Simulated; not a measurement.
## The valence band of IrO2 as photoemission sees it

What would valence photoemission of IrO2 look like, and what sets its shape?

What experiments report for this system:
- Band energy, d-band center of the valence band photoemission spectrum relative to the Fermi level: -2.78 eV (valence band photoemission, background-corrected; rutile Ir oxide reference; Centroid computed from the measured valence band spectrum; occupied states only, includes O 2p contribution, depends on background and integration range). “Sub-10-nm-sized Au@AuxIr1−x metal-core/alloy-shell nanoparticles as highly durable catalysts for acidic water splitting”, 2024, pmc:10914371.
- Spin–orbit splitting, Ir 4f core level splitting (4f5/2 - 4f7/2), approximate: 3 eV (XPS, monochromatic Al K-alpha; sintered polycrystalline pellet, fractured in vacuum; core-level 4f splitting from peak positions, not a valence band splitting). “Anomalies in the electronic structure of a 5d transition metal oxide, IrO2”, 2021, arxiv:2109.12330.

Program: an electronic-structure code. Level of theory: DFT, PBE, plane-wave PAW, default files, scalar-relativistic, in the first sound run; inputs show where later runs differ. Results are calculated unless marked as measured.

## (1) The starting structure

Symmetry: P4_2/mnm, No. 136, tetragonal system. Conventional cell: a = 4.505 Å, b = 4.505 Å, c = 3.159 Å, α = 90.00°, β = 90.00°, γ = 90.00°. Nearest to Ir lie 6 O at 1.96 to 2.00 Å. Nearest to O lie 3 Ir at 1.96 to 2.00 Å. Farther neighbours and most contacts between anions are not listed.

## (2) Self-consistent run, DOS and bands

The base run gives the projected DOS, from which the spectra are built. The DOS is taken on a denser mesh than the density.

Input file input.yaml:

```yaml
crystal:
  lattice:
    - [4.5051, 0.0, 0.0]
    - [0.0, 4.5051, 0.0]
    - [0.0, 0.0, 3.1586]
  atoms:
    - { symbol: Ir, position: [0.5, 0.5, 0.5], spin: 0.6 }
    - { symbol: Ir, position: [0.0, 0.0, 0.0], spin: -0.6 }
    - { symbol: O, position: [0.8077, 0.1923, 0.5] }
    - { symbol: O, position: [0.6923, 0.6923, 0.0] }
    - { symbol: O, position: [0.1923, 0.8077, 0.5] }
    - { symbol: O, position: [0.3077, 0.3077, 0.0] }
magnetization:
  spin_polarized: true
kpoints:
  mp_grid: { grid: [6, 6, 8] }
  band_path:
    path:
      - [[0.0, 0.0, 0.0], [0.0, 0.5, 0.0], [0.5, 0.5, 0.0], [0.0, 0.0, 0.0], [0.0, 0.0, 0.5], [0.0, 0.5, 0.5], [0.5, 0.5, 0.5], [0.0, 0.0, 0.5]]
      - [[0.0, 0.5, 0.0], [0.0, 0.5, 0.5]]
      - [[0.5, 0.5, 0.0], [0.5, 0.5, 0.5]]
    npoints: 10
scf:
  occupations: { method: fermi_dirac, width: 0.02 }
  n_extra_bands: 16
hamiltonian:
  xc: pbe
  pseudopotentials: { kind: paw }
output:
  forces: true
  stress: true
  dos:
    projected: true
    de: 0.05
    e_range: [-30, 12]
    nscf_kmesh: { grid: [10, 10, 14] }
  fatbands: true
```

Run with:

```sh
$ dft run input.yaml --threads 2 --pin off --max-ram 4096MiB --backend cpu --events-out ev --progress --plain --runs-dir out
```

Numbers of over 12 decimals in the logs are rounded to 6 here.

The program printed:

```text
scf.n_extra_bands = 16 over 29 filled bands (N_el = 58.0): the run solves 45 bands
Engine: dft, aarch64-unknown-linux-gnu
Pseudopotentials: kind: paw
Pseudopotential: Ir, paw, valence charge 17, recommended cutoff 420 eV (normal), Ir.paw
Pseudopotential: O, paw, valence charge 6, recommended cutoff 420 eV (normal), O.paw
Functional definition: PBE
  parameter kappa = 0.804
  parameter beta = 0.066725
  exchange = pbe_x(kappa = kappa, mu = beta*pi^2/3)
  correlation = pbe_c(beta = beta)
Crystal: 6 atoms, lattice volume = 64.107 Å³
Basis set: ecut = 420 eV, 1243 PW (Γ), exchange–correlation on 64×64×48 points (8 copies of the dense FFT grid, shifted against one another)
Bands: 45, of which v1, the nominal top of the filled ones, is band 29 counted from 1 (28 counted from 0)
Symmetry: 8 space group operations
Space group: Cmmm (ITA 65), of the structure as read, at distance tolerance 4.0e-5 Å
Magnetic group: BNS 136.498 (UNI 1158), of the structure as read, at distance tolerance 4.0e-5 Å
k-points: 65 of 288
Non-local potential: Ir, projectors of the file, l = 0: 3, l = 1: 2, l = 2: 2, l = 3: 1
Non-local potential: O, projectors of the file, l = 0: 2, l = 1: 2, l = 2: 1
PAW form: soft (Blöchl's): semilocal exchange-correlation on the pseudo side does not see the compensation charge
PAW one-centre angular grid: Ir, 590 points (default); XC on 64 Gauss nodes
PAW one-centre angular grid: O, 110 points (default); XC on 64 Gauss nodes
Initial density: superposition of atomic densities (chi_scale 0.1, normalization cell, long waves kept (reshape's long-wave potential 0.00 eV rms))
Starting moments: Σ|m| = 1.2 μB on 2 of 6 sites
Starting magnetic order: altermagnet, d-wave, planar spin-momentum locking; spin-degenerate planes through Γ normal to [0 1 0], [1 0 0] of the run's lattice
Initial wavefunctions: pseudopotential atomic-orbital guess
Functional: x = pbe(κ = 0.804, μ = 0.219515), c = pbe(β = 0.066725)
iter 1 solved again at ethr=2.51e-3 eV; its pass at ethr=3.10e-3 eV (dr2=1.46e0 eV) is discarded
SCF iter   1: F=—  HF=-26134.610687 eV  |F-HF|=—  |Δ(HF+E_count)|=         —  Δρ=4.83e-2 (↑4.83e-2 ↓4.83e-2)  dr2=1.46e0  dr2_m=1.66e-1  M=0.000 μB ∫|m|=0.166 μB  β_m=0.30  ethr=2.51e-3  ⟨swp⟩=1.5  Hψ=30543  notcnv=0
Mixer restart at iter 1: flushing history
preconditioner: auto → Kerker (q_TF=auto, 2.683 Å⁻¹)  [metal: Δε(μ)=0.017 eV  Ē_g=17.239 eV  σ=0.020 eV  W_gap=0.21  n_scr=18 (ndim 8)  ℏωp=30.1 eV  f_vac=0.000  D(μ)=3.15/eV (n_scr^D=30)]
spin=Collinear: Kerker preconditioning applied to the charge; magnetization (m = ρ↑ − ρ↓) channel mixes plain (no charge-response kernel on spin).
SCF iter   2: F=—  HF=-26134.921537 eV  |F-HF|=—  |Δ(HF+E_count)|=   3.11e-1  Δρ=3.53e-2 (↑3.53e-2 ↓3.53e-2)  dr2=8.35e-1  dr2_m=8.78e-2  M=-0.000 μB ∫|m|=0.133 μB  β_m=0.65  ethr=2.51e-3  ⟨swp⟩=1.0  Hψ=5850  notcnv=0
SCF iter   3: F=—  HF=-26135.227590 eV  |F-HF|=—  |Δ(HF+E_count)|=   3.06e-1  Δρ=3.43e-3 (↑3.43e-3 ↓3.42e-3)  dr2=3.09e-2  dr2_m=2.43e-4  M=0.000 μB ∫|m|=0.025 μB  β_m=0.82  ethr=1.44e-3  ⟨swp⟩=2.8  Hψ=10592  notcnv=0  defer=484
SCF iter   4: F=—  HF=-26135.236703 eV  |F-HF|=—  |Δ(HF+E_count)|=   9.11e-3  Δρ=1.42e-3 (↑1.42e-3 ↓1.42e-3)  dr2=5.19e-3  dr2_m=1.66e-5  M=-0.000 μB ∫|m|=0.007 μB  β_m=0.87  ethr=5.33e-5  ⟨swp⟩=2.9  Hψ=9858  notcnv=0  defer=1378
SCF iter   5: F=—  HF=-26135.238892 eV  |F-HF|=—  |Δ(HF+E_count)|=   2.19e-3  Δρ=4.86e-4 (↑4.86e-4 ↓4.84e-4)  dr2=6.14e-4  dr2_m=1.41e-6  M=-0.000 μB ∫|m|=0.001 μB  β_m=0.93  ethr=8.95e-6  ⟨swp⟩=2.1  Hψ=8448  notcnv=0  defer=1378
SCF iter   6: F=—  HF=-26135.239294 eV  |F-HF|=—  |Δ(HF+E_count)|=   4.02e-4  Δρ=1.67e-4 (↑1.66e-4 ↓1.67e-4)  dr2=6.98e-5  dr2_m=2.53e-7  M=-0.000 μB ∫|m|=0.001 μB  β_m=0.97  ethr=1.06e-6  ⟨swp⟩=2.0  Hψ=8474  notcnv=0  defer=1378
SCF iter   7: F=—  HF=-26135.239280 eV  |F-HF|=—  |Δ(HF+E_count)|=   1.43e-5  Δρ=6.46e-5 (↑6.38e-5 ↓6.46e-5)  dr2=1.03e-5  dr2_m=4.16e-8  M=-0.000 μB ∫|m|=0.000 μB  β_m=0.98  ethr=1.20e-7  ⟨swp⟩=2.0  Hψ=7936  notcnv=0  defer=1378
SCF iter   8: F=—  HF=-26135.239288 eV  |F-HF|=—  |Δ(HF+E_count)|=   7.53e-6  Δρ=8.58e-5 (↑8.58e-5 ↓8.46e-5)  dr2=1.50e-5  dr2_m=6.37e-9  M=-0.000 μB ∫|m|=0.000 μB  β_m=0.77  ethr=1.77e-8  ⟨swp⟩=2.0  Hψ=8518  notcnv=0  defer=1378
SCF iter   9: F=—  HF=-26135.239286 eV  |F-HF|=—  |Δ(HF+E_count)|=   1.75e-6  Δρ=1.34e-5 (↑1.28e-5 ↓1.34e-5)  dr2=2.66e-7  dr2_m=3.00e-9  M=-0.000 μB ∫|m|=0.000 μB  β_m=0.88  ethr=1.77e-8  ⟨swp⟩=2.1  Hψ=8491  notcnv=0  defer=1378
SCF iter  10: F=—  HF=-26135.239286 eV  |F-HF|=—  |Δ(HF+E_count)|=   3.26e-7  Δρ=2.30e-6 (↑2.30e-6 ↓2.29e-6)  dr2=1.04e-8  dr2_m=1.47e-11  M=-0.000 μB ∫|m|=0.000 μB  β_m=0.94  ethr=4.59e-10  ⟨swp⟩=2.0  Hψ=8219  notcnv=0  defer=1378
SCF iter  11: F=-26135.239286 eV  HF=-26135.239286 eV  |F-HF|=3.42e-10  |Δ(HF+E_count)|=   1.19e-8  Δρ=5.34e-7 (↑5.34e-7 ↓5.07e-7)  dr2=4.56e-10  dr2_m=2.46e-12  M=-0.000 μB ∫|m|=0.000 μB  ethr=1.79e-11  ⟨swp⟩=6.3  Hψ=25835  notcnv=0
SCF 1 converged in 11 iterations: F = -26135.239286 eV  dr2 = 4.56e-10
  greatest PAW one-centre occupation: 1.000 electrons in one spin orbital (limit 2), on the Ir atom at site 0 (counted from 0), in its partial waves of l = 0
WARN: the starting moments were not kept: the SCF closed with an absolute magnetisation of 3.7e-6 μB, where they sum to 1.2 μB in size (2 sites). That is at most 0.1 of that sum. Measured as dr2_m measures the in/out step, that magnetisation stands 2.9e-12 eV from none, at or under the dr2_threshold of 1.0e-7 eV: it is no larger than a step whose dr2_m would equal this threshold. The system may hold no moment; this S [...]
NSCF: frozen V_eff on 93 k-points
NSCF: frozen V_eff on 248 k-points
SCF converged after 11 iterations
Magnetization: -0.0000 μB (29.0000 up, 29.0000 down)
Absolute magnetization: 0.0000 μB (∫|ρ↑−ρ↓|, with the PAW one-centre terms)
Spin contamination: 0.0000 ħ² per cell (⟨S²⟩ above its minimum at these occupations)
Per-site moments (μB) at R_I (Å): [(9.450630260379824e-7, 0.808669), (-1.05668651974221e-6, 0.808669), (8.671408777810784e-8, 0.808669), (-1.3752774957068874e-7, 0.808669), (8.671408777670709e-8, 0.808669), (-1.3752774961516634e-7, 0.808669)]
Free energy (F): -26135.239286 eV
Harris-Foulkes:  -26135.239286 eV  (|F-HF|=3.42e-10)
Internal energy: -26135.234933 eV  (E = F + TS)
E sigma→0 (E₀):  -26135.237110 eV
Entropy (-TS):   -0.004353 eV (-0.726 meV/atom)
Fermi energy:    14.417803 eV
--- Per-component energies (eV) ---
  E_band       = -459.106595
  E_kinetic    = 1941.751562
  E_local      = -4461.777323  (includes V_loc(G=0)·N_el)
  E_nonlocal   = 339.113192
  E_hartree    = 1648.329864
  E_xc         = -825.496216
  E_vxc        = -969.557216  (∫ρ·V_xc dr)
  E_paw        = -19078.635070  (= ΣΔE_a)
  E_vpaw       = -605.306582  (= ΣTr[D̂ρ^β])
  E_aug_tail   = 0.010020  (compensation charges beyond the density's cutoff)
  E_ewald      = -5698.530962
  E_smearing   = -0.004353  (= −TS)
  E_closure    = 0.000000  (closes the sum)
  Σ components = -26135.239286   (vs F -26135.239286, Δ=0.00e0)
--- Forces (eV/Å), atoms counted from 1 ---
  atom   1  Ir     0.00000000     0.00000000     0.00000000
  atom   2  Ir    -0.00000000    -0.00000000     0.00000000
  atom   3  O      0.06820739    -0.06820739     0.00000000
  atom   4  O     -0.06821608    -0.06821608     0.00000000
  atom   5  O     -0.06820739     0.06820739     0.00000000
  atom   6  O      0.06821608     0.06821608     0.00000000
  max |Σ_I F_I| component: 1.39e-17 eV/Å
--- Stress (GPa, compression-positive) ---
        4.571092       0.000017       0.000000
        0.000017       4.571092       0.000000
        0.000000       0.000000       5.769555
  P = ⅓ Tr σ = 4.9706 GPa (49.706 kbar)
--- Band table (eV; the first three rows and the last of 130) ---
  k-point 0 ↑: bands = [... 25 lower, 12.0574, 12.1048, 12.1255, 12.2376, 15.2676, 15.7058, 18.6247, 18.6247, ... 12 higher]
  k-point 1 ↑: bands = [... 25 lower, 12.3868, 12.3924, 12.8488, 12.8488, 15.5454, 15.6269, 18.2238, 18.2238, ... 12 higher]
  k-point 2 ↑: bands = [... 25 lower, 12.5670, 12.8300, 13.7507, 13.7507, 15.1008, 16.3736, 17.5110, 17.5110, ... 12 higher]
  k-point 64 ↓: bands = [... 25 lower, 12.6801, 13.2360, 13.2360, 13.9631, 13.9631, 16.7454, 16.7454, 17.7432, ... 12 higher]
```

It took 69 s on 2 threads of Arm Neoverse V2, shared host; peak memory 0.78 GiB; 2.3 min of CPU time.

Numbers from this step:

| Quantity | Value |
| --- | --- |
| free energy | -26135.2393 eV |
| energy at zero smearing | -26135.2371 eV |
| smearing term TS | 0.004353 eV |
| Fermi energy | 14.42 eV |
| symmetry operations | 8 |
| pressure | 4.971 GPa |
| zero of energy | Fermi level |
| share of occupied states in no projected shell | 0.0051 of the occupied states in the window |
| DOS at the Fermi level | 3.032 states/eV/cell |

Electronic bands along the path, in eV, zero at the Fermi level; # counts the bands kept:

```tsv
point	up #15	up #16	up #17	up #18	down #15	down #16	down #17	down #18
Γ	-2.36	-2.34	-2.23	0.80	-2.36	-2.34	-2.23	0.80
halfway	-1.74	-1.65	-1.48	0.75	-1.74	-1.65	-1.48	0.75
X	-1.28	-1.28	-0.30	-0.30	-1.28	-1.28	-0.30	-0.30
halfway	-1.78	-1.78	-0.02	-0.02	-1.78	-1.78	-0.02	-0.02
M	-2.37	-2.37	0.20	0.20	-2.37	-2.37	0.20	0.20
halfway	-1.63	-1.26	-0.84	0.58	-1.63	-1.26	-0.84	0.58
Γ	-2.36	-2.34	-2.23	0.80	-2.36	-2.34	-2.23	0.80
halfway	-1.63	-0.71	-0.71	0.64	-1.63	-0.71	-0.71	0.64
Z	-0.70	-0.70	0.23	0.23	-0.70	-0.70	0.23	0.23
halfway	-1.47	-1.47	0.42	0.42	-1.47	-1.47	0.42	0.42
R	-1.76	-1.76	0.52	0.52	-1.76	-1.76	0.52	0.52
halfway	-1.76	-1.76	0.16	0.16	-1.76	-1.76	0.16	0.16
A	-1.23	-1.23	-0.50	-0.50	-1.23	-1.23	-0.50	-0.50
halfway	-1.77	-0.97	-0.40	0.68	-1.77	-0.97	-0.40	0.68
Z	-0.70	-0.70	0.23	0.23	-0.70	-0.70	0.23	0.23
jump to X	-1.28	-1.28	-0.30	-0.30	-1.28	-1.28	-0.30	-0.30
halfway	-1.04	-1.04	-0.07	-0.07	-1.04	-1.04	-0.07	-0.07
R	-1.76	-1.76	0.52	0.52	-1.76	-1.76	0.52	0.52
jump to M	-2.37	-2.37	0.20	0.20	-2.37	-2.37	0.20	0.20
halfway	-1.21	-1.21	-0.45	-0.45	-1.21	-1.21	-0.45	-0.45
A	-1.23	-1.23	-0.50	-0.50	-1.23	-1.23	-0.50	-0.50
```

Of the projections kept (Ir s, Ir d, O s, O p, not projected), the largest for each band there; the rest of the weight can lie on other orbitals:

```tsv
point	up #15	up #16	up #17	up #18	down #15	down #16	down #17	down #18
Γ	Ir d 0.89	O p 0.89	Ir d 0.78	Ir d 0.75	Ir d 0.89	O p 0.89	Ir d 0.78	Ir d 0.75
X	Ir d 0.72	Ir d 0.72	Ir d 0.61	Ir d 0.61	Ir d 0.72	Ir d 0.72	Ir d 0.61	Ir d 0.61
M	Ir d 1.00	Ir d 1.00	Ir d 0.52	Ir d 0.52	Ir d 1.00	Ir d 1.00	Ir d 0.52	Ir d 0.52
Γ	Ir d 0.89	O p 0.89	Ir d 0.78	Ir d 0.75	Ir d 0.89	O p 0.89	Ir d 0.78	Ir d 0.75
Z	Ir d 0.59	Ir d 0.59	Ir d 0.52	Ir d 0.52	Ir d 0.59	Ir d 0.59	Ir d 0.52	Ir d 0.52
R	Ir d 0.98	Ir d 0.98	Ir d 0.53	Ir d 0.53	Ir d 0.98	Ir d 0.98	Ir d 0.53	Ir d 0.53
```

The DOS has structure finer than the step of the table below, so its rows give means over 1 eV, whole bins alone (the curve runs from -22.7 to 12.0 eV). Peaks (eV: height): total -19.9: 6.85, -19.4: 14.5, -7.9: 15.9, -1.7: 11.2; O 2p -8.5: 3.54, -7.9: 9.48, -5.4: 4.45, -1.7: 1.64; Ir 5d -7.9: 6.14, -1.7: 9.24, 0.4: 1.85, 3.5: 1.75; Ir 6s 8.6: 0.622, 9.9: 0.600, 10.7: 0.775, 11.2: 0.563; Ir 6p* 9.5: 1.72, 10.8: 1.67, 11.1: 1.62, 11.7: 1.26.

* holds the states left over by the projection beside any projected weight of its own. DOS against E, zero at the Fermi level; means over each step; values in states/eV/cell:

```tsv
E (eV)	total	O 2p	Ir 5d	Ir 6s	Ir 6p*	O 2s
-22	0	0	0	0	0	0
-21	0.674	0.00469	0.0182	0.170	0.00199	0.478
-20	4.13	0.0231	0.402	0.297	0.0195	3.38
-19	3.19	0.0142	0.218	0.0222	0.0230	2.91
-18	0	0	0	0	0	0
-17	0	0	0	0	0	0
-16	0	0	0	0	0	0
-15	0	0	0	0	0	0
-14	0	0	0	0	0	0
-13	0	0	0	0	0	0
-12	0	0	0	0	0	0
-11	0	0	0	0	0	0
-10	0.243	0.144	0.0790	0.0166	5.6e-4	0.00208
-9	2.03	1.25	0.636	0.109	0.0112	0.0218
-8	5.72	3.49	2.01	0.145	0.0369	0.0322
-7	2.65	1.79	0.699	0.0870	0.0253	0.0505
-6	3.84	2.76	0.898	0.0608	0.0512	0.0738
-5	4.78	3.49	1.16	0.0300	0.0610	0.0404
-4	3.27	2.59	0.617	0.0145	0.0363	0.0177
-3	1.50	1.26	0.221	0.00365	0.0124	0.00530
-2	5.35	0.964	4.24	0.0742	0.0338	0.0310
-1	3.20	0.992	2.14	0.0240	0.0324	0.0108
0	2.98	1.26	1.66	0.0147	0.0361	0.00752
1	0.950	0.240	0.601	0.00453	0.0169	0.0879
2	1.98	0.449	1.22	0.0215	0.0422	0.240
3	2.26	0.763	1.24	0.0498	0.0542	0.159
4	2.73	1.17	1.41	0.0311	0.0552	0.0663
5	0.586	0.223	0.245	0.0699	0.0108	0.0375
6	0.286	0.0547	0.0332	0.142	0.00887	0.0467
7	0.444	0.0706	0.0193	0.257	0.0396	0.0574
8	0.903	0.124	0.0297	0.451	0.239	0.0593
9	1.98	0.153	0.0322	0.568	1.19	0.0429
10	2.11	0.143	0.0207	0.519	1.39	0.0317
11	2.14	0.167	0.0145	0.557	1.38	0.0290
```

This run's widths, added to any smearing of the DOS itself: Gaussian 0.1 eV, Lorentzian 0.2 eV plus 0.08 an eV of depth. Intensity against binding energy, zero at the Fermi level; values in % of the maximum within 13 eV:

```tsv
binding energy (eV)	21.2 eV	40.8 eV	1486.7 eV	2984.3 eV	5414.7 eV
-1	2.20	2.33	1.79	1.76	1.76
0	25.6	24.0	19.0	18.8	18.8
1	50.4	48.4	42.6	42.4	42.4
2	73.5	73.4	72.1	72.1	72.1
3	28.2	24.3	10.9	10.6	10.5
4	49.8	41.8	15.5	14.8	14.6
5	63.3	55.8	23.5	22.5	22.4
6	-	45.7	19.9	19.1	19.0
7	-	39.0	19.1	18.4	18.5
8	-	57.8	32.0	31.3	31.4
9	-	26.3	14.3	13.9	14.1
10	-	8.33	4.70	4.53	4.56
11	-	3.18	1.95	1.82	1.81
12	-	1.87	1.31	1.17	1.15
13	-	1.34	1.14	0.960	0.929
14	-	1.11	1.18	0.942	0.897
15	-	1.06	1.42	1.09	1.02
16	-	1.20	2.01	1.48	1.37
17	-	1.72	3.42	2.45	2.25
18	-	3.36	7.50	5.29	4.81
19	-	8.75	20.5	14.4	13.0
20	-	10.6	24.9	17.7	16.3
21	-	4.98	11.8	8.45	7.93
22	-	2.09	4.78	3.43	3.22
```

Maxima picked by a test of local sharpness, so broad peaks and shoulders can be missing; peaks within 0.45 eV of a curve's cut are left out. Valence peaks, by row:

```tsv
photon energy (eV)	binding energy (eV)	height (% of the maximum within 13 eV)	main shell	its share (%)
21.2	5.05	63.54	O 2p	74.87
21.2	1.7	100	Ir 5d	79.3
21.2	0.3	42.26	Ir 5d	58.38
40.8	19.65	11.58	O 2s	66.27
40.8	7.95	58.56	O 2p	55.21
40.8	5.3	56.77	O 2p	67.14
40.8	1.7	100	Ir 5d	84.4
40.8	0.3	39.46	Ir 5d	66.76
1487	19.65	27.11	O 2s	82.95
1487	7.95	32.46	Ir 5d	93.77
1487	5.15	23.77	Ir 5d	91.02
1487	1.7	100	Ir 5d	98.62
1487	0.3	31.49	Ir 5d	97.75
2984	19.65	19.16	O 2s	75.06
2984	7.95	31.75	Ir 5d	96.29
2984	5.15	22.77	Ir 5d	95.46
2984	1.7	100	Ir 5d	99.06
2984	0.3	31.27	Ir 5d	98.85
5415	19.65	17.49	O 2s	70.63
5415	7.95	31.82	Ir 5d	95.9
5415	5.15	22.61	Ir 5d	95.93
5415	1.7	100	Ir 5d	98.87
5415	0.3	31.2	Ir 5d	98.89
```

The intensity has structure finer than the step of the table below, so its rows give means over 1 eV, whole bins alone (the curve runs from -22.7 to 1.38 eV). Peaks (eV: height): Ir L-beta5 -1.9: 100.0; O K -7.9: 84.9, -5.3: 100.0, -1.4: 41.0; O K, E along x -8.0: 67.5, -5.1: 93.7, -1.6: 46.1, -0.3: 48.3; O K, E along y -8.0: 67.5, -5.1: 93.7, -1.6: 46.1, -0.3: 48.3; O K, E along z -7.9: 120, -5.3: 113, -1.3: 33.1.

Shapes are the site's partial DOS without matrix elements, which overweights lines from ligand s bands. Table of intensity by emission energy less the core level's binding energy, zero at the Fermi level; means over each step; values in % of the unpolarised maximum:

```tsv
emission energy less the core level's binding energy (eV)	Ir L-beta5	O K	O K, E along x	O K, E along y	O K, E along z
-22	7.76	0.316	0.324	0.324	0.299
-21	9.25	0.475	0.505	0.505	0.416
-20	10.5	0.671	0.727	0.727	0.560
-19	11.0	0.637	0.688	0.688	0.536
-18	11.0	0.541	0.553	0.553	0.515
-17	11.1	0.575	0.571	0.571	0.582
-16	11.7	0.682	0.672	0.672	0.703
-15	13.0	0.856	0.841	0.841	0.885
-14	15.2	1.13	1.11	1.11	1.16
-13	18.6	1.58	1.57	1.57	1.60
-12	23.6	2.43	2.46	2.46	2.38
-11	30.8	4.49	4.73	4.73	4.00
-10	40.6	12.9	15.1	15.1	8.62
-9	51.8	40.4	43.8	43.8	33.6
-8	61.7	76.3	63.1	63.1	103
-7	68.7	63.6	52.4	52.4	85.9
-6	73.7	80.8	75.8	75.8	90.9
-5	78.6	95.4	91.1	91.1	104
-4	84.9	77.7	85.6	85.6	61.9
-3	93.6	43.5	54.6	54.6	21.4
-2	99.4	32.6	37.7	37.7	22.4
-1	93.1	32.7	38.5	38.5	21.2
0	75.3	19.4	26.7	26.7	3.59
```

Sums over each group's atoms; left-over states aren't shared out by site. Site centres, by row:

```tsv
group	element	shell	occupied states	centre of occupied part (eV)	centre up to the window's top (eV)
Ir1	Ir	6s	1.062	-12.81	2.831
Ir1	Ir	5d	14.16	-4.587	-2.506
O3	O	2s	7.059	-19.14	-16.58
O3	O	2p	19.38	-5.423	-3.762
```

Shapes are the site's partial DOS without matrix elements, which overweights lines from ligand s bands. Emission peaks, by row:

```tsv
line	energy (eV)	height (%)
Ir L-beta5	-1.9	100
O K	-7.95	84.95
O K	-5.35	100
O K	-1.4	41.01
O K	-0.3	34.39
O K, E along x	-8	67.6
O K, E along x	-5.1	93.74
O K, E along x	-3.6	88.29
O K, E along x	-1.65	46.1
O K, E along x	-0.3	48.79
O K, E along y	-8	67.6
O K, E along y	-5.1	93.74
O K, E along y	-3.6	88.29
O K, E along y	-1.65	46.1
O K, E along y	-0.3	48.79
O K, E along z	-7.9	120.7
O K, E along z	-5.35	113.3
O K, E along z	-1.3	33.07
```

The spectra weight each projected shell by its atomic cross section (Dirac–Hartree–Slater) and angular factor, for linear light with the analyser at 30° from the polarisation. Broadening, on top of any smearing of the DOS itself: a Gaussian of 0.1 eV and a Lorentzian of 0.2 eV plus 0.08 times the binding energy (full widths), Fermi edge at 77 K. Curves are cut 10 eV under the photon energy, above any shell that the free atom's threshold puts out of reach, or at the lower edge of the window: 6 eV at 21.2 eV, 22.8 eV at 40.8 eV, 22.8 eV at 1486.7 eV, 22.8 eV at 2984.3 eV and 22.8 eV at 5414.7 eV. A star in tables and legends marks shells that hold the states left over by the projection (0.5 % of the filled ones), a stand-in for orbitals that the files don't project on. Dipole terms alone, which is rough above 3 keV; no background, satellites or final-state effects.

How the area divides among the shells (%):

```tsv
shell	21.2 eV	40.8 eV	1486.7 eV	2984.3 eV	5414.7 eV
Ir 6s	0.0	0.0	0.9	1.4	2.4
Ir 5d	45.7	48.7	76.6	83.7	84.8
O 2s	0.0	5.1	20.2	14.0	12.2
O 2p	54.2	46.2	2.2	0.7	0.3
```

At this lattice the functional leaves a pressure of 5.0 GPa, which widens the bands against the functional's own equilibrium. The starting moments died away, so the state found is non-magnetic. At the Fermi level the DOS is 3.03 states/eV a cell, and on the broadened curves Ir 5d holds 56 % of the total there.

(Part 1 of 4 ends here.)

[Logs are printed without paths, hosts, clocks, repeated set-up lines and the standing remarks that a program may print on its own settings, such as how far it seeks lower states.]

[Hosts, paths, dates, database ids (printed as entryN), source tags and the programs' standing remarks are cut or masked in the printed files.]

[Maps of the electrostatic potential energy from the program leave out the sawtooth potential of an applied field or a dipole correction, so their vacuum need not be flat; work functions include it.]

[Peak lists hold at most the 14 tallest peaks of each spectrum; further lines can be left out.]
